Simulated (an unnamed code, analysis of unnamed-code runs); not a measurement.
## The vacancy V_N in AlN (P6_3mc) at charge 0

Wanted: the geometry of V_N at charge 0 in AlN (P6_3mc), and the states that it brings. We take a cell of 72 host atoms with 1 N taken out.

Calculated with the unnamed code; plane-wave PAW DFT, PBE; relaxation and single points of a defect supercell.

### Step 1. Starting point

The cell holds 71 atoms: 36 Al and 35 N. Its edges and angles: a = 9.389 Å, b = 9.389 Å, c = 10.035 Å, α = 90.0°, β = 90.0°, γ = 120.0°. It derives from AlN (space group P6_3mc). Nearest the centre at fractional (0.556, 0.444, 0.440): Al26 at 1.90 Å, Al57 at 1.90 Å, Al34 at 1.90 Å, Al33 at 1.91 Å, N32 at 3.09 Å, N63 at 3.09 Å, N39 at 3.09 Å, N28 at 3.09 Å.

As a file:

```xyz
71
Lattice="9.3893 0.0000 0.0000 -4.6946 8.1313 0.0000 0.0000 0.0000 10.0348" Properties=species:S:1:pos:R:3 pbc="T T T"
Al    1.5649    0.9035    2.5049
Al    0.0000    1.8070    5.0136
N     1.5649    0.9035    4.4192
N     0.0000    1.8070    1.9104
Al    1.5649    0.9035    7.5223
Al    0.0000    1.8070   10.0310
N     1.5649    0.9035    9.4366
N     0.0000    1.8070    6.9279
Al    0.0000    3.6139    2.5049
Al   -1.5649    4.5174    5.0136
N     0.0000    3.6139    4.4192
N    -1.5649    4.5174    1.9104
Al    0.0000    3.6139    7.5223
Al   -1.5649    4.5174   10.0310
N     0.0000    3.6139    9.4366
N    -1.5649    4.5174    6.9279
Al   -1.5649    6.3244    2.5049
Al   -3.1298    7.2279    5.0136
N    -1.5649    6.3244    4.4192
N    -3.1298    7.2279    1.9104
Al   -1.5649    6.3244    7.5223
Al   -3.1298    7.2279   10.0310
N    -1.5649    6.3244    9.4366
N    -3.1298    7.2279    6.9279
Al    4.6946    0.9035    2.5049
Al    3.1298    1.8070    5.0136
N     4.6946    0.9035    4.4192
N     3.1298    1.8070    1.9104
Al    4.6946    0.9035    7.5223
Al    3.1298    1.8070   10.0310
N     4.6946    0.9035    9.4366
N     3.1298    1.8070    6.9279
Al    3.1298    3.6139    2.5049
Al    1.5649    4.5174    5.0136
N     1.5649    4.5174    1.9104
Al    3.1298    3.6139    7.5223
Al    1.5649    4.5174   10.0310
N     3.1298    3.6139    9.4366
N     1.5649    4.5174    6.9279
Al    1.5649    6.3244    2.5049
Al    0.0000    7.2279    5.0136
N     1.5649    6.3244    4.4192
N     0.0000    7.2279    1.9104
Al    1.5649    6.3244    7.5223
Al    0.0000    7.2279   10.0310
N     1.5649    6.3244    9.4366
N     0.0000    7.2279    6.9279
Al    7.8244    0.9035    2.5049
Al    6.2595    1.8070    5.0136
N     7.8244    0.9035    4.4192
N     6.2595    1.8070    1.9104
Al    7.8244    0.9035    7.5223
Al    6.2595    1.8070   10.0310
N     7.8244    0.9035    9.4366
N     6.2595    1.8070    6.9279
Al    6.2595    3.6139    2.5049
Al    4.6946    4.5174    5.0136
N     6.2595    3.6139    4.4192
N     4.6946    4.5174    1.9104
Al    6.2595    3.6139    7.5223
Al    4.6946    4.5174   10.0310
N     6.2595    3.6139    9.4366
N     4.6946    4.5174    6.9279
Al    4.6946    6.3244    2.5049
Al    3.1298    7.2279    5.0136
N     4.6946    6.3244    4.4192
N     3.1298    7.2279    1.9104
Al    4.6946    6.3244    7.5223
Al    3.1298    7.2279   10.0310
N     4.6946    6.3244    9.4366
N     3.1298    7.2279    6.9279
```

The host's dielectric constants go in as inputs: (4.49, 4.49, 4.72) for the electrons alone, (8.15, 8.15, 9.65) with the ions, computed on the host (DFPT, PBEsol, on the r2SCAN cell), and a cell off the functional's own equilibrium shifts the ionic part.

The cell's shortest repeat is 9.4 Å.

The total moment is held at 1 μB.

### Step 2. Relaxing the atoms, PBE

Each atom starts 0.05 Å or so off its site in a random direction: a symmetric start keeps its symmetry, and would miss off-centre moves and Jahn–Teller distortions. Forces are taken at the zone centre alone. The electron count is odd, so at least one spin is unpaired; this run locks the moment at 1 μB.

The input, q0_M1.relax_smeared/input.yaml:

```yaml
crystal:
  lattice:
    - [9.38927087, 9.0e-08, 0.0]
    - [-4.69463551, 8.13134706, 0.0]
    - [0.0, 0.0, 10.03480661]
  atoms:
    - { symbol: Al, position: [0.22222222, 0.11111111, 0.24961769] }
    - { symbol: Al, position: [0.11111111, 0.22222222, 0.49961769] }
    - { symbol: "N", position: [0.22222222, 0.11111111, 0.44038231] }
    - { symbol: "N", position: [0.11111111, 0.22222222, 0.19038231] }
    - { symbol: Al, position: [0.22222222, 0.11111111, 0.74961769] }
    - { symbol: Al, position: [0.11111111, 0.22222222, 0.99961769] }
    - { symbol: "N", position: [0.22222222, 0.11111111, 0.94038231] }
    - { symbol: "N", position: [0.11111111, 0.22222222, 0.69038231] }
    - { symbol: Al, position: [0.22222222, 0.44444444, 0.24961769] }
    - { symbol: Al, position: [0.11111111, 0.55555556, 0.49961769] }
    - { symbol: "N", position: [0.22222222, 0.44444444, 0.44038231] }
    - { symbol: "N", position: [0.11111111, 0.55555556, 0.19038231] }
    - { symbol: Al, position: [0.22222222, 0.44444444, 0.74961769] }
    - { symbol: Al, position: [0.11111111, 0.55555556, 0.99961769] }
    - { symbol: "N", position: [0.22222222, 0.44444444, 0.94038231] }
    - { symbol: "N", position: [0.11111111, 0.55555556, 0.69038231] }
    - { symbol: Al, position: [0.22222222, 0.77777778, 0.24961769] }
    - { symbol: Al, position: [0.11111111, 0.88888889, 0.49961769] }
    - { symbol: "N", position: [0.22222222, 0.77777778, 0.44038231] }
    - { symbol: "N", position: [0.11111111, 0.88888889, 0.19038231] }
    - { symbol: Al, position: [0.22222222, 0.77777778, 0.74961769] }
    - { symbol: Al, position: [0.11111111, 0.88888889, 0.99961769] }
    - { symbol: "N", position: [0.22222222, 0.77777778, 0.94038231] }
    - { symbol: "N", position: [0.11111111, 0.88888889, 0.69038231] }
    - { symbol: Al, position: [0.55555556, 0.11111111, 0.24961769] }
    - { symbol: Al, position: [0.44444444, 0.22222222, 0.49961769] }
    - { symbol: "N", position: [0.55555556, 0.11111111, 0.44038231] }
    - { symbol: "N", position: [0.44444444, 0.22222222, 0.19038231] }
    - { symbol: Al, position: [0.55555556, 0.11111111, 0.74961769] }
    - { symbol: Al, position: [0.44444444, 0.22222222, 0.99961769] }
    - { symbol: "N", position: [0.55555556, 0.11111111, 0.94038231] }
    - { symbol: "N", position: [0.44444444, 0.22222222, 0.69038231] }
    - { symbol: Al, position: [0.55555556, 0.44444444, 0.24961769] }
    - { symbol: Al, position: [0.44444444, 0.55555556, 0.49961769] }
    - { symbol: "N", position: [0.44444444, 0.55555556, 0.19038231] }
    - { symbol: Al, position: [0.55555556, 0.44444444, 0.74961769] }
    - { symbol: Al, position: [0.44444444, 0.55555556, 0.99961769] }
    - { symbol: "N", position: [0.55555556, 0.44444444, 0.94038231] }
    - { symbol: "N", position: [0.44444444, 0.55555556, 0.69038231] }
    - { symbol: Al, position: [0.55555556, 0.77777778, 0.24961769] }
    - { symbol: Al, position: [0.44444444, 0.88888889, 0.49961769] }
    - { symbol: "N", position: [0.55555556, 0.77777778, 0.44038231] }
    - { symbol: "N", position: [0.44444444, 0.88888889, 0.19038231] }
    - { symbol: Al, position: [0.55555556, 0.77777778, 0.74961769] }
    - { symbol: Al, position: [0.44444444, 0.88888889, 0.99961769] }
    - { symbol: "N", position: [0.55555556, 0.77777778, 0.94038231] }
    - { symbol: "N", position: [0.44444444, 0.88888889, 0.69038231] }
    - { symbol: Al, position: [0.88888889, 0.11111111, 0.24961769] }
    - { symbol: Al, position: [0.77777778, 0.22222222, 0.49961769] }
    - { symbol: "N", position: [0.88888889, 0.11111111, 0.44038231] }
    - { symbol: "N", position: [0.77777778, 0.22222222, 0.19038231] }
    - { symbol: Al, position: [0.88888889, 0.11111111, 0.74961769] }
    - { symbol: Al, position: [0.77777778, 0.22222222, 0.99961769] }
    - { symbol: "N", position: [0.88888889, 0.11111111, 0.94038231] }
    - { symbol: "N", position: [0.77777778, 0.22222222, 0.69038231] }
    - { symbol: Al, position: [0.88888889, 0.44444444, 0.24961769] }
    - { symbol: Al, position: [0.77777778, 0.55555556, 0.49961769] }
    - { symbol: "N", position: [0.88888889, 0.44444444, 0.44038231] }
    - { symbol: "N", position: [0.77777778, 0.55555556, 0.19038231] }
    - { symbol: Al, position: [0.88888889, 0.44444444, 0.74961769] }
    - { symbol: Al, position: [0.77777778, 0.55555556, 0.99961769] }
    - { symbol: "N", position: [0.88888889, 0.44444444, 0.94038231] }
    - { symbol: "N", position: [0.77777778, 0.55555556, 0.69038231] }
    - { symbol: Al, position: [0.88888889, 0.77777778, 0.24961769] }
    - { symbol: Al, position: [0.77777778, 0.88888889, 0.49961769] }
    - { symbol: "N", position: [0.88888889, 0.77777778, 0.44038231] }
    - { symbol: "N", position: [0.77777778, 0.88888889, 0.19038231] }
    - { symbol: Al, position: [0.88888889, 0.77777778, 0.74961769] }
    - { symbol: Al, position: [0.77777778, 0.88888889, 0.99961769] }
    - { symbol: "N", position: [0.88888889, 0.77777778, 0.94038231] }
    - { symbol: "N", position: [0.77777778, 0.88888889, 0.69038231] }
  host:
    repeats: [3, 3, 2]
    atoms:
      - { symbol: Al, position: [0.66666667, 0.33333333, 0.49923537] }
      - { symbol: Al, position: [0.33333333, 0.66666667, 0.99923537] }
      - { symbol: "N", position: [0.66666667, 0.33333333, 0.88076463] }
      - { symbol: "N", position: [0.33333333, 0.66666667, 0.38076463] }
basis:
  ecutwfc: 420
  xc_grid: 2
hamiltonian:
  xc: pbe
  pseudopotentials: { kind: paw, paw: { folder: soft_1 } }
kpoints:
  mp_grid: { grid: [1, 1, 1] }
magnetization:
  spin_polarized: true
  initial_magnetization: 1
  spin_locking: { lock_magnetization: hard }
scf:
  occupations: { method: fermi_dirac, width: 0.01 }
  max_iter: 60
output:
  forces: true
  charged_corrections:
    epsilon: [4.49, 4.49, 4.72]
    static_epsilon: [8.15, 8.15, 9.65]
    defect_position: [0.555556, 0.444444, 0.440382]
relax:
  f_tol: 0.01
  max_steps: 80
  random_displacement: { amplitude: 0.05, seed: 6716 }
checkpoint:
  write: "../q0_M1.relax_smeared.run"
  compress: false
  write_wavefunctions: true
  write_every: 100000
```

Launch:

```sh
$ dft run input.yaml --threads 4 --pin off --max-ram 7536MiB --backend cpu --events-out ev --progress --plain --runs-dir out
```

Numbers of over 12 decimals in the logs are rounded to 6 here.

Output:

```text
[... repeated set-up lines and file paths are left out, and long positions are rounded to six places ...]
Engine: dft, aarch64-unknown-linux-gnu
Pseudopotentials: kind: paw
Pseudopotential: Al, paw, valence charge 3, recommended cutoff 420 eV (normal), soft_1/Al.paw
Pseudopotential: N, paw, valence charge 5, recommended cutoff 420 eV (normal), soft_1/N.paw
Functional definition: PBE
  parameter kappa = 0.804
  parameter beta = 0.066725
  exchange = pbe_x(kappa = kappa, mu = beta*pi^2/3)
  correlation = pbe_c(beta = beta)
Crystal: 71 atoms, lattice volume = 766.132 Å³
Basis set: ecut = 420 eV, 14913 PW (Γ), exchange–correlation on 128×128×144 points (8 copies of the dense FFT grid, shifted against one another)
Bands: 213, of which v1, the nominal top of the filled ones, is band 142 counted from 1 (141 counted from 0)
Symmetry: 1 space group operations
k-points: 1
Non-local potential: Al, projectors of the file, l = 0: 2, l = 1: 2, l = 2: 1
Non-local potential: N, projectors of the file, l = 0: 2, l = 1: 2, l = 2: 1
PAW form: soft (Blöchl's): semilocal exchange-correlation on the pseudo side does not see the compensation charge
PAW one-centre angular grid: Al, 110 points (default); XC on 64 Gauss nodes
PAW one-centre angular grid: N, 110 points (default); XC on 64 Gauss nodes
Initial density: superposition of atomic densities (chi_scale 0.1, normalization cell, long waves kept (reshape's long-wave potential 0.20 eV rms))
Starting moments: Σ|m| = 1 μB on 71 of 71 sites
Initial wavefunctions: pseudopotential atomic-orbital guess
Functional: x = pbe(κ = 0.804, μ = 0.219515), c = pbe(β = 0.066725)
SCF iter   1: F=—  HF=-32929.745049 eV  |F-HF|=—  |Δ(HF+E_count)|=         —  Δρ=6.81e-2 (↑6.77e-2 ↓6.81e-2)  dr2=1.75e2  dr2_m=5.02e-3  M=1.000 μB ∫|m|=1.000 μB  β_m=0.30  ethr=3.10e-3  ⟨swp⟩=6.0  Hψ=1878  notcnv=0  defer=9
preconditioner: auto → Resta (q_TF=auto, 2.311 Å⁻¹)  ε∞=3.6  [insulator: Δε(μ)=0.064 eV  Ē_g=13.889 eV  σ=0.010 eV  W_gap=0.92  n_scr=156 (ndim 8)  ℏωp=22.6 eV  f_vac=0.000  D(μ)=7.48/eV (n_scr^D=22)  ε∞_Penn≈3.6]
spin=Collinear: Resta preconditioning applied to the charge; magnetization (m = ρ↑ − ρ↓) channel mixes plain (no charge-response kernel on spin).
SCF iter   2: F=—  HF=-32889.643611 eV  |F-HF|=—  |Δ(HF+E_count)|=    4.01e1  Δρ=3.22e-2 (↑3.20e-2 ↓3.22e-2)  dr2=3.98e1  dr2_m=4.35e-2  M=1.000 μB ∫|m|=1.012 μB  β_m=0.42  ethr=3.10e-3  ⟨swp⟩=3.0  Hψ=787  notcnv=0  defer=134
SCF iter   3: F=—  HF=-32879.276816 eV  |F-HF|=—  |Δ(HF+E_count)|=    1.04e1  Δρ=1.41e-2 (↑1.41e-2 ↓1.41e-2)  dr2=3.58e0  dr2_m=5.71e-3  M=1.000 μB ∫|m|=1.048 μB  β_m=0.66  ethr=3.10e-3  ⟨swp⟩=2.5  Hψ=778  notcnv=0  defer=128
SCF iter   4: F=—  HF=-32878.951457 eV  |F-HF|=—  |Δ(HF+E_count)|=   3.25e-1  Δρ=3.32e-3 (↑3.32e-3 ↓2.87e-3)  dr2=3.23e-1  dr2_m=2.66e-3  M=1.000 μB ∫|m|=1.081 μB  β_m=0.63  ethr=1.26e-3  ⟨swp⟩=2.0  Hψ=314  notcnv=0  defer=128
SCF iter   5: F=—  HF=-32878.950080 eV  |F-HF|=—  |Δ(HF+E_count)|=   1.38e-3  Δρ=9.66e-4 (↑9.66e-4 ↓7.97e-4)  dr2=2.97e-2  dr2_m=6.17e-4  M=1.000 μB ∫|m|=1.091 μB  β_m=0.64  ethr=1.14e-4  ⟨swp⟩=2.0  Hψ=562  notcnv=0  defer=128
SCF iter   6: F=—  HF=-32878.955845 eV  |F-HF|=—  |Δ(HF+E_count)|=   5.77e-3  Δρ=5.25e-4 (↑5.25e-4 ↓3.85e-4)  dr2=7.49e-3  dr2_m=1.80e-4  M=1.000 μB ∫|m|=1.097 μB  β_m=0.82  ethr=1.05e-5  ⟨swp⟩=3.0  Hψ=518  notcnv=0  defer=128
SCF iter   7: F=—  HF=-32878.959457 eV  |F-HF|=—  |Δ(HF+E_count)|=   3.61e-3  Δρ=1.10e-4 (↑1.10e-4 ↓9.95e-5)  dr2=3.82e-4  dr2_m=7.23e-6  M=1.000 μB ∫|m|=1.104 μB  β_m=0.84  ethr=2.65e-6  ⟨swp⟩=3.5  Hψ=657  notcnv=0  defer=128
SCF iter   8: F=—  HF=-32878.960206 eV  |F-HF|=—  |Δ(HF+E_count)|=   7.49e-4  Δρ=7.18e-5 (↑7.18e-5 ↓6.30e-5)  dr2=1.48e-4  dr2_m=1.79e-6  M=1.000 μB ∫|m|=1.104 μB  β_m=0.72  ethr=1.35e-7  ⟨swp⟩=2.0  Hψ=637  notcnv=0  defer=128
SCF iter   9: F=—  HF=-32878.960179 eV  |F-HF|=—  |Δ(HF+E_count)|=   2.70e-5  Δρ=1.66e-5 (↑1.66e-5 ↓9.81e-6)  dr2=5.56e-6  dr2_m=4.45e-7  M=1.000 μB ∫|m|=1.104 μB  β_m=0.86  ethr=5.21e-8  ⟨swp⟩=2.0  Hψ=575  notcnv=0  defer=128
SCF iter  10: F=-32878.960181 eV  HF=-32878.960181 eV  |F-HF|=2.93e-7  |Δ(HF+E_count)|=   1.82e-6  Δρ=3.85e-6 (↑3.85e-6 ↓3.76e-6)  dr2=4.28e-7  dr2_m=3.99e-9  M=1.000 μB ∫|m|=1.104 μB  ethr=8.83e-10  ⟨swp⟩=3.5  Hψ=1001  notcnv=0
SCF 1 converged in 10 iterations: F = -32878.960181 eV  dr2 = 4.28e-7
  greatest PAW one-centre occupation: 0.795 electrons in one spin orbital (limit 2), on the N atom at site 58 (counted from 0), in its partial waves of l = 0
relax step   1: F+E_penalty+E_count = -32878.96018067 eV  Δ(F+E_penalty+E_count) = +0.000e0 eV  max|allowed force component| = 1.628e0 eV/Å  Δτ_max = 0.0000 Å  (10 SCF iters, dr2 threshold 2.50e-6 eV, accepted)
[...]
relax step   2: F+E_penalty+E_count = -32880.22249328 eV  Δ(F+E_penalty+E_count) = -1.262e0 eV  max|allowed force component| = 9.176e-1 eV/Å  Δτ_max = 0.0696 Å  (6 SCF iters, dr2 threshold 1.00e-4 eV, accepted)
relax step   3: F+E_penalty+E_count = -32880.75390802 eV  Δ(F+E_penalty+E_count) = -5.314e-1 eV  max|allowed force component| = 1.153e-1 eV/Å  Δτ_max = 0.0492 Å  (5 SCF iters, dr2 threshold 5.26e-5 eV, accepted)
[...]
relax step  10: F+E_penalty+E_count = -32880.76167972 eV  Δ(F+E_penalty+E_count) = -4.320e-4 eV  max|allowed force component| = 3.657e-2 eV/Å  Δτ_max = 0.0088 Å  (8 SCF iters, accepted)
relax step  11: F+E_penalty+E_count = -32880.76268852 eV  Δ(F+E_penalty+E_count) = -1.009e-3 eV  max|allowed force component| = 4.929e-2 eV/Å  Δτ_max = 0.0095 Å  (7 SCF iters, dr2 threshold 4.14e-7 eV, accepted)
relax step  12: F+E_penalty+E_count = -32880.76477898 eV  Δ(F+E_penalty+E_count) = -2.090e-3 eV  max|allowed force component| = 6.477e-2 eV/Å  Δτ_max = 0.0157 Å  (6 SCF iters, dr2 threshold 2.43e-6 eV, accepted)
relax step  13: F+E_penalty+E_count = -32880.76774271 eV  Δ(F+E_penalty+E_count) = -2.964e-3 eV  max|allowed force component| = 6.112e-2 eV/Å  Δτ_max = 0.0156 Å  (6 SCF iters, dr2 threshold 4.20e-6 eV, accepted)
relax step  14: F+E_penalty+E_count = -32880.31499581 eV  Δ(F+E_penalty+E_count) = +4.527e-1 eV  max|allowed force component| = 1.272e0 eV/Å  Δτ_max = 0.1951 Å  (8 SCF iters, dr2 threshold 3.33e-6 eV, rejected (line search))
relax step  15: F+E_penalty+E_count = -32880.76982603 eV  Δ(F+E_penalty+E_count) = -2.083e-3 eV  max|allowed force component| = 5.939e-2 eV/Å  Δτ_max = 0.0187 Å  (11 SCF iters, accepted)
relax step  16: F+E_penalty+E_count = -32880.75525616 eV  Δ(F+E_penalty+E_count) = +1.457e-2 eV  max|allowed force component| = 1.918e-1 eV/Å  Δτ_max = 0.0612 Å  (7 SCF iters, dr2 threshold 3.14e-6 eV, rejected (line search))
relax step  17: F+E_penalty+E_count = -32880.77198409 eV  Δ(F+E_penalty+E_count) = -2.158e-3 eV  max|allowed force component| = 2.629e-2 eV/Å  Δτ_max = 0.0136 Å  (9 SCF iters, accepted)
relax step  18: F+E_penalty+E_count = -32880.77182075 eV  Δ(F+E_penalty+E_count) = +1.633e-4 eV  max|allowed force component| = 2.601e-2 eV/Å  Δτ_max = 0.0173 Å  (8 SCF iters, dr2 threshold 1.35e-7 eV, rejected (line search))
[...]
relax step  19: F+E_penalty+E_count = -32880.77242616 eV  Δ(F+E_penalty+E_count) = -4.421e-4 eV  max|allowed force component| = 6.427e-3 eV/Å  Δτ_max = 0.0084 Å  (8 SCF iters, accepted)
NSCF: frozen V_eff on 1 k-points
the band table was solved once a step of the walk had ended and its energy, with any forces and stress, was formed, with the checks that follow a solve (2058 applications of the Hamiltonian). They found nothing against the state; [...]
SCF converged after 8 iterations
Stability checked in part: among states of this total moment the steps that led to this state did not find it unstable. No probe was made; neither looks for a lower state of another moment (fixed_total_moment; see scf.lower_state_search)
Magnetization: 1.0000 μB (142.0000 up, 141.0000 down)
Absolute magnetization: 1.1036 μB (∫|ρ↑−ρ↓|, with the PAW one-centre terms)
Spin contamination: 0.0053 ħ² per cell (⟨S²⟩ above its minimum at these occupations)
Per-site moments (μB) at R_I (Å): [(0.000190043, 0.782713), (0.000217876, 0.784095), (0.00906081, 0.784095), [... 68 left out ...]
Free energy (F): -32880.772426 eV
Harris-Foulkes:  -32880.772426 eV  (|F-HF|=1.53e-9)
Internal energy: -32880.772426 eV  (E = F + TS)
E sigma→0 (E₀):  -32880.772426 eV
Fermi energy:    10.503216 (↑ 10.589155, ↓ 8.870431) eV
--- Per-component energies (eV) ---
  E_band       = 490.943932
  E_kinetic    = 5489.751658
  E_local      = -7682.681568  (includes V_loc(G=0)·N_el)
  E_nonlocal   = 1560.175309
  E_hartree    = 2864.962398
  E_xc         = -3496.265580
  E_vxc        = -3763.255344  (∫ρ·V_xc dr)
  E_paw        = -21390.887907  (= ΣΔE_a)
  E_vpaw       = -843.003013  (= ΣTr[D̂ρ^β])
  E_aug_tail   = 0.030305  (compensation charges beyond the density's cutoff)
  E_ewald      = -10225.857041
  E_smearing   = -0.000000  (= −TS)
  E_closure    = -0.000000  (closes the sum)
  Σ components = -32880.772426   (vs F -32880.772426, Δ=0.00e0)
--- Forces (eV/Å), atoms counted from 1 ---
  atom   1  Al     0.00435150     0.00170240    -0.00039456
  atom   2  Al    -0.00005760    -0.00099115     0.00143879
  [... 23 atoms left out ...]
  atom  26  Al    -0.00411133     0.00203458    -0.00358156
  [... 1 atom left out ...]
  atom  28  N      0.00008940     0.00150503     0.00070511
  [... 3 atoms left out ...]
  atom  32  N      0.00088800     0.00359342     0.00286113
  atom  33  Al    -0.00642730    -0.00587701     0.00318595
  atom  34  Al    -0.00023366    -0.00107852    -0.00034648
  atom  35  N      0.00021506    -0.00175728     0.00468737
  [... 3 atoms left out ...]
  atom  39  N      0.00390924    -0.00114524     0.00036794
  [... 17 atoms left out ...]
  atom  57  Al    -0.00390690     0.00316591    -0.00196861
  [... 1 atom left out ...]
  atom  59  N      0.00432911     0.00101497    -0.00392975
  [... 3 atoms left out ...]
  atom  63  N     -0.00492412    -0.00318386     0.00200742
  [... 8 atoms left out ...]
  max |Σ_I F_I| component: 3.19e-5 eV/Å
--- Band table (eV) ---
  k-point 0 ↑: bands = ["-8.1432", "-7.3080", "-7.2776", "-6.9794", [... 205 left out ...] "17.1056", "17.1316", "17.2085", "17.3611"]
  k-point 0 ↓: bands = ["-8.1335", "-7.2933", "-7.2724", "-6.9666", [... 205 left out ...] "17.1168", "17.1757", "17.2505", "17.3973"]
--- Relaxed structure (19 steps of the walk, 15 accepted, 0 SCFs on fresh bases) ---
  F+E_penalty+E_count = -32880.77242616 eV   max|allowed force component| = 6.427e-3 eV/Å
  atoms:
    - { symbol: Al, position: [0.223624, 0.112662, 0.248730] }
    - { symbol: Al, position: [0.110388, 0.221854, 0.499982] }
    [... 23 atoms left out ...]
    - { symbol: Al, position: [0.441767, 0.227006, 0.506510] }
    [... 1 atom left out ...]
    - { symbol: N, position: [0.445427, 0.223816, 0.189169] }
    [... 3 atoms left out ...]
    - { symbol: N, position: [0.440985, 0.216835, 0.696777] }
    - { symbol: Al, position: [0.564583, 0.448999, 0.242305] }
    - { symbol: Al, position: [0.441790, 0.548025, 0.506452] }
    - { symbol: N, position: [0.445418, 0.554974, 0.189104] }
    [... 3 atoms left out ...]
    - { symbol: N, position: [0.440995, 0.557453, 0.696752] }
    [... 17 atoms left out ...]
    - { symbol: Al, position: [0.770646, 0.551961, 0.493974] }
    [... 1 atom left out ...]
    - { symbol: N, position: [0.785570, 0.559461, 0.182710] }
    [... 3 atoms left out ...]
    - { symbol: N, position: [0.774711, 0.554014, 0.687199] }
    [... 8 atoms left out ...]
```

The job ended after 2.3 min (4 threads of Arm Neoverse V2, shared host; peak memory 1.2 GiB).

[end of part 1 of 2]

[Logs are printed without paths, hosts, clocks, repeated set-up lines and the standing remarks that a program may print on its own settings, such as how far it seeks lower states.]

[Hosts, paths, dates, database ids (printed as entryN), source tags and the programs' standing remarks are cut or masked in the printed files.]

[A defect's name tells the site on which it was built; relaxed atoms can leave that site.]

[For some hosts the program warned that the k-mesh of the response run may be too coarse for force constants and the static dielectric constant; such warnings are not shown here.]
